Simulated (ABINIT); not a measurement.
# KF (Carobbiite): vibrational entropy S against temperature, fitted and tested on a withheld row

System: KF (Carobbiite), 1 K and 1 F in the cell, space group Fm-3m. Cell as run: a = 3.647, b = 3.647, c = 3.647 Å, angles 60.0, 60.0, 60.0°, 2 atoms. From the study “KF (Carobbiite): zero-point renormalisation of the gap”.

Method: DFT LDA, scalar-relativistic, plane waves, PseudoDojo norm-conserving pseudopotentials (ABINIT 10.8.3). Settings shared by all rows: cutoff 34 Ha, 8×8×8 k-mesh, nonlocal form spherical harmonics, fixed occupations, 4×4×4 q-mesh, DOS mesh 15×15×15. Electron-phonon coupling alone, on the mass shell and without the expansion of the lattice, changes the 6.39 eV Kohn-Sham gap of KF (Carobbiite) by -353 meV at 0 K and by -611 meV at 300 K, in the last sum; the other sums gave -136, -179 and -233 meV at 0 K, so the value is not converged. The base run prints -1.8 GPa, mostly the error of a finite basis; the relaxation, with a smoothed and higher cutoff, had brought the cell to rest. An error of this size shows a cutoff that is short for these files. These are harmonic frequencies at zero temperature: anharmonic shifts and linewidths and thermal expansion are left out.

Harmonic thermodynamic functions per atom, summed over the density of states scaled to three modes an atom; melting is ignored.

Computed values, one withheld:

| temperature (K) | vibrational entropy S (J/mol-atom/K) |
| --- | --- |
| 0 | 0.00 |
| 50 | 2.26 |
| 100 | 9.31 |
| 200 | 22.25 |
| 300 | 31.40 |
| 400 | 38.22 |
| 500 | ? |
| 600 | 48.08 |
| 700 | 51.87 |
| 800 | 55.16 |
| 900 | 58.08 |
| 1000 | 60.69 |

**Question.** Choose a law, fit it, and give the withheld vibrational entropy S (temperature = 500 K).

**Law.** At high temperature the harmonic entropy is S = 3R [ln(T/θ₀) + 1] + b/T², with kθ₀ the geometric mean of ħω, so S − 3R ln T is a straight line in 1/T² (3R = 24.943 J/(mol K), T in K). Only rows from 300 K up are used. In symbols, S − 3R ln T = c0 + c1 (10⁴/T²), with vibrational entropy S in J/mol-atom/K.

**Fit.** Least squares on 7 rows: the means are 0.0371096 for 10⁴/T² and -111.414 for S − 3R ln T; the sums about the means are Sxx = 0.00829651 and Sxy = 0.0609054. So c1 = Sxy/Sxx = 7.3411 and c0 = -111.414 − c1 × 0.0371096 = -111.687.

| temperature (K) | 10⁴/T² | S − 3R ln T | computed | fit | computed − fit |
| --- | --- | --- | --- | --- | --- |
| 300 | 0.11111 | -110.8717 | 31.40 | 31.400 | 0.000 |
| 400 | 0.0625 | -111.2275 | 38.22 | 38.219 | 0.001 |
| 600 | 0.027778 | -111.4812 | 48.08 | 48.078 | 0.002 |
| 700 | 0.020408 | -111.5362 | 51.87 | 51.869 | 0.001 |
| 800 | 0.015625 | -111.5769 | 55.16 | 55.165 | -0.005 |
| 900 | 0.012346 | -111.5949 | 58.08 | 58.078 | 0.002 |
| 1000 | 0.01 | -111.6129 | 60.69 | 60.689 | 0.001 |

The intercept is 3R (1 − ln θ₀), so θ₀ = exp(1 − c0/3R) = 239 K, or 166 cm⁻¹.

**Prediction.** At temperature = 500 K, 10⁴/T² = 0.04, the fit gives S − 3R ln T = -111.3934, so the law predicts 43.620 J/mol-atom/K. The computed value is 43.62 J/mol-atom/K, within one unit of its last digit of the prediction. The row lies between fitted rows, so this is an interpolation.

Measured cost of this study's runs, whether or not they are used above (ABINIT, LDA, KF, 2 atoms, k-mesh 8×8×8, cutoff 34 Ha), on shared hosts:

| run | q-mesh | hardware | wall time |
| --- | --- | --- | --- |
| single point | – | 4 MPI ranks of AMD EPYC 9R45 (Zen 5) | 5.3 s |
| phonons by linear response | 4×4×4 | 4 MPI ranks of AMD EPYC 9R45 (Zen 5) | 21 min |
| phonon density of states | 4×4×4 | 1 thread of AMD EPYC 9R45 (Zen 5) | 1.4 s |

Each time is that of one step. Some steps read the files of earlier runs, which need not all be listed here.

[Hosts, paths, dates, database ids (printed as entryN), source tags and the programs' standing remarks are cut or masked in the printed files.]
